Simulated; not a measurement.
# Strain softening of the polar mode and the static permittivity of a (001) LiF film

## Problem

Lithium fluoride in the rocksalt structure is an ordinary, non-polar insulator. A film grown on a substrate with a smaller lattice spacing is compressed in its plane and stretches along its normal. The infrared mode polarised along the normal then softens, and the static permittivity in that direction rises. Anyone who wants to tune a dielectric layer by strain needs to know how fast this happens, and whether the film finally becomes polar.

The in-plane strain $X$ is counted from the relaxed cubic crystal and is negative in compression. All data are computed in the local density approximation (LDA); starting structures of one or more of the runs came from the Crystallography Open Database.

| quantity | symbol | value | unit | origin |
| --- | --- | --- | --- | --- |
| strain of the withheld run | $X^*$ | −4 | % | imposed in the run |
| ε∞ along the normal there | $\varepsilon_\infty^*$ | 2.161 | – | computed [1] |

[1] Computed: unnamed code, plane waves and PAW, LDA, linear response at the zone centre, on cells relaxed at the same level.

The series below covers small strains of both signs. The columns from $Y=\omega^2/1000$ onward prepare a straight-line fit; there $u$ and $w$ are the deviations of $X$ and $Y$ from their means.

Lowest T1u mode polarised along the normal; X = in-plane strain, Y = ω²/1000; u = X less its mean, w = Y less its mean; the sums of the last two columns are S_xx and S_xy (computed: unnamed code, plane waves and PAW, LDA, linear response at the zone centre, on cells relaxed at the same level):

| ω (cm⁻¹) | ε₀ along the normal | ε∞ along the normal | X (%) | Y (10³ cm⁻²) | u | w | u² | u·w |
| --- | --- | --- | --- | --- | --- | --- | --- | --- |
| 284.94 | 10.977 | 2.140 | −2.0 | 81.191 | −2.00 | −33.6540 | 4.000 | 67.31 |
| 313.52 | 9.352 | 2.129 | −1.0 | 98.295 | −1.00 | −16.5500 | 1.000 | 16.55 |
| 339.07 | 8.227 | 2.118 | 0.0 | 114.968 | 0.00 | 0.1230 | 0.000 | 0.00 |
| 362.81 | 7.384 | 2.107 | 1.0 | 131.631 | 1.00 | 16.7860 | 1.000 | 16.79 |
| 384.89 | 6.733 | 2.097 | 2.0 | 148.140 | 2.00 | 33.2950 | 4.000 | 66.59 |
| sum |  |  | 0.0 | 574.225 |  |  | 10.000 | 167.24 |
| mean |  |  | 0.00 | 114.8450 |  |  |  |  |

1. Show that $\omega^2$ is linear in $X$ at lowest order, and predict the frequency at $X=-4\,\%$.
2. Correct this frequency for the curvature of $\omega^2(X)$.
3. Find the static permittivity along the normal at the same strain.
4. At what strain would the film turn polar, and could a real film get there?

## Why the squared frequency follows the strain

Let $q$ be the relative displacement of the Li and F sublattices along the normal, and $\eta_j$ the strains. To second order in $q$ and first order in the coupling to strain, the energy per cell is

$$E=\tfrac12\kappa_0q^2+\tfrac12\sum_j g_j\eta_j\,q^2+E_{\text{elastic}}.$$

The film has $\eta_1=\eta_2=X$. Its normal is free of stress, so $\eta_3=-(2C_{12}/C_{11})X$. With $g_1=g_2$ by symmetry and $\mu$ the reduced mass,

$$\mu\omega^2=\kappa_0+2\left(g_1-\frac{C_{12}}{C_{11}}g_3\right)X .$$

Terms of higher order in strain have been dropped. In the units of the table, $Y=a+bX$, with $X$ in per cent. The slope and intercept are

$$b=\frac{S_{xy}}{S_{xx}}=\frac{167.24}{10.000}=16.72\quad(10^3\ \text{cm}^{-2}\text{ per \%}),$$

$$a=\bar Y-b\bar X=114.8450-16.72\times0=114.8450\quad(10^3\ \text{cm}^{-2}).$$

At the strain asked for,

$$\omega^*_{(1)}=\sqrt{1000\,[114.8450+16.72\times(-4.000)]}=219.0\ \text{cm}^{-1}.$$

The positive slope has a simple reading: as the ions move apart along the normal, the short-range repulsion that holds them centred weakens.

## The bend in the line

The outer and middle rows give the curvature

$$c=\frac{Y(2)+Y(-2)-2Y(0)}{2\cdot2^2}=\frac{148.140+81.191-2\times114.968}{8}=-0.0756,$$

in $10^3\ \text{cm}^{-2}$ per $\%^2$. The parabola is made to pass through the middle row and keeps the slope $b$, which on a symmetric set of strains is unaffected by a quadratic term:

$$\omega^*_{(2)}=\sqrt{1000\,[114.968+16.72\times(-4.000)-0.0756\times(-4.000)^2]}.$$

The linear term is $-66.88$ and the quadratic term $-1.210$, so $\omega^*_{(2)}=216.5\ \text{cm}^{-1}$.

## From frequency to permittivity

In a static field $\mathcal E$ the sublattices shift by $q=Z\mathcal E/(\mu\omega^2)$, where $Z$ is the effective charge, and the polarisation is $Zq/V$. Hence, with $\epsilon_{\text{vac}}$ the vacuum permittivity,

$$\varepsilon_0-\varepsilon_\infty=\frac{Z^2}{\epsilon_{\text{vac}}\mu V\omega^2}=\frac{S}{\omega^2}.$$

The conversion from angular frequency to wavenumber is absorbed in $S$. A cell of two atoms has only one polar mode along the normal, so no sum over modes is needed. At rest,

$$S=\frac{(8.227-2.118)\times339.07^2}{1000}=702.3\quad(10^3\ \text{cm}^{-2}).$$

The new approximation is to keep this $S$ under strain:

$$\varepsilon_0^*=\varepsilon_\infty^*+\frac{1000\,S}{(\omega^*_{(2)})^2}=2.161+\frac{1000\times702.3}{216.5^2}=17.14.$$

## Where the restoring force vanishes

The centred structure becomes unstable at $\omega^2=0$. The straight line gives

$$X_c^{(1)}=-\frac ab=-\frac{114.8450}{16.72}=-6.87\,\%.$$

For the parabola, the root nearer to zero strain is

$$X_c^{(2)}=\frac{2Y(0)}{-b-\sqrt{b^2-4cY(0)}}=\frac{2\times114.968}{-16.72-\sqrt{314.3}}=-6.67\,\%,$$

where $4cY(0)=-34.77$. The negative curvature brings the instability forward.

| step | symbol | value | unit |
| --- | --- | --- | --- |
| slope | $b$ | 16.72 | 10³ cm⁻² per % |
| ω²/1000 at rest, from the line | $a$ | 114.8450 | 10³ cm⁻² |
| curvature from the outer and middle rows | $c$ | −0.0756 | 10³ cm⁻² per %² |
| frequency, ω² linear in strain | $\omega^*_{(1)}$ | 219.0 | cm⁻¹ |
| frequency, with the curvature | $\omega^*_{(2)}$ | 216.5 | cm⁻¹ |
| oscillator strength at rest | $S$ | 702.3 | 10³ cm⁻² |
| static permittivity along the normal, S held fixed | $\varepsilon_0^*$ | 17.14 | – |
| strain at which the line reaches zero | $X_c^{(1)}$ | −6.87 | % |
| strain at which the parabola reaches zero | $X_c^{(2)}$ | −6.67 | % |

| quantity | estimate | reference | unit | estimate less reference |
| --- | --- | --- | --- | --- |
| frequency, linear law | 219.0 | 216.2 (a) | cm⁻¹ | +2.8 (+1.3 %) |
| frequency, with the curvature | 216.5 | 216.2 (a) | cm⁻¹ | +0.30 (+0.1 %) |
| static permittivity along the normal | 17.14 | 17.83 (a) | – | −0.69 (−3.9 %) |

(a) Full calculation of the withheld run, as in [1].

## What the comparison shows

The reference is a full linear-response calculation at $-4\,\%$, at the same LDA level as the input. It tests the extrapolation and the constancy of $S$, not the agreement of LDA with a real film. The relation $\varepsilon_0-\varepsilon_\infty=S/\omega^2$ is not tested either: it holds by construction, because linear response builds $\varepsilon_0$ from this same mode.

The straight line lies 2.8 cm⁻¹ too high because $\omega^2$ bends downward. The parabola removes nearly all of this, provided the curvature is taken from the outer rows. The two inner rows add up to twice the middle one within 0.01 in $Y$, which implies almost no curvature; used in place of the outer rows, they would have left the linear miss standing. Full calculations at larger strains of both signs give a curvature of about −0.08, close to that of the outer rows, so the inner rows are misled by slight unevenness between the runs: at small strain the bend is too small to stand out from it.

The permittivity is 3.9 % too low, and here the cause can be shown. The full calculation has an $S$ a few per cent larger than at rest. The trend is already visible in the series: the row at $-2\,\%$ gives an $S$ about 2 % above the rest value. The cause is the smaller cell volume under compression. In the full calculation at $-2\,\%$ the volume change alone would raise $S$ slightly more than this, so the effective charge falls a little and works against the rise.

## Would a real film turn polar?

Within this model the film turns polar along its normal at about $-6.7\,\%$. That strain lies well beyond the tested one, and it belongs to a static, harmonic lattice of fixed symmetry. Misfit dislocations would probably relax all but the thinnest film first, and an instability at the zone boundary could also come earlier. Zero-point motion can shift the threshold.

The result also assumes zero macroscopic field, as between short-circuited electrodes. In a film without electrodes, polarisation along the normal creates a depolarising field that opposes it, and the centred state survives to larger compression.

## The input that limits the accuracy

For a real film the limiting input is the LDA frequency at rest, $\omega_0$. With $b$ and $S$ fixed, and the small curvature neglected,

$$X_c\propto-\omega_0^2,\qquad \varepsilon_0^*-\varepsilon_\infty^*=\frac{S}{a+bX}.$$

LDA usually makes ionic crystals too small, which stiffens the polar mode; an error of roughly 10 % in $\omega_0$ is plausible. If the true frequency were lower by that much, $\omega_0^2$ would fall by about a fifth and the critical strain of the straight line would move from $-6.87\,\%$ to roughly $-5.6\,\%$. At $-4\,\%$ the effect is stronger, because $\omega^2$ there is the small remainder of two large terms: it would be about halved, and the lattice part of the permittivity would about double.

Measured cost of this study's runs, whether or not they are used above (LDA, LiF, 2 atoms, cutoff 420 eV), all on 4 threads of Arm Neoverse N1, shared host:

| run | k-mesh | runs | wall time |
| --- | --- | --- | --- |
| cell relaxation | 10×10×10 | 2 | 0.81 to 2.6 s each |
| cell relaxation | 12×12×12 | 17 | 1.6 to 6.7 s each |
| DFPT phonons | 12×12×12 | 17 | 6.2 to 17 s each |
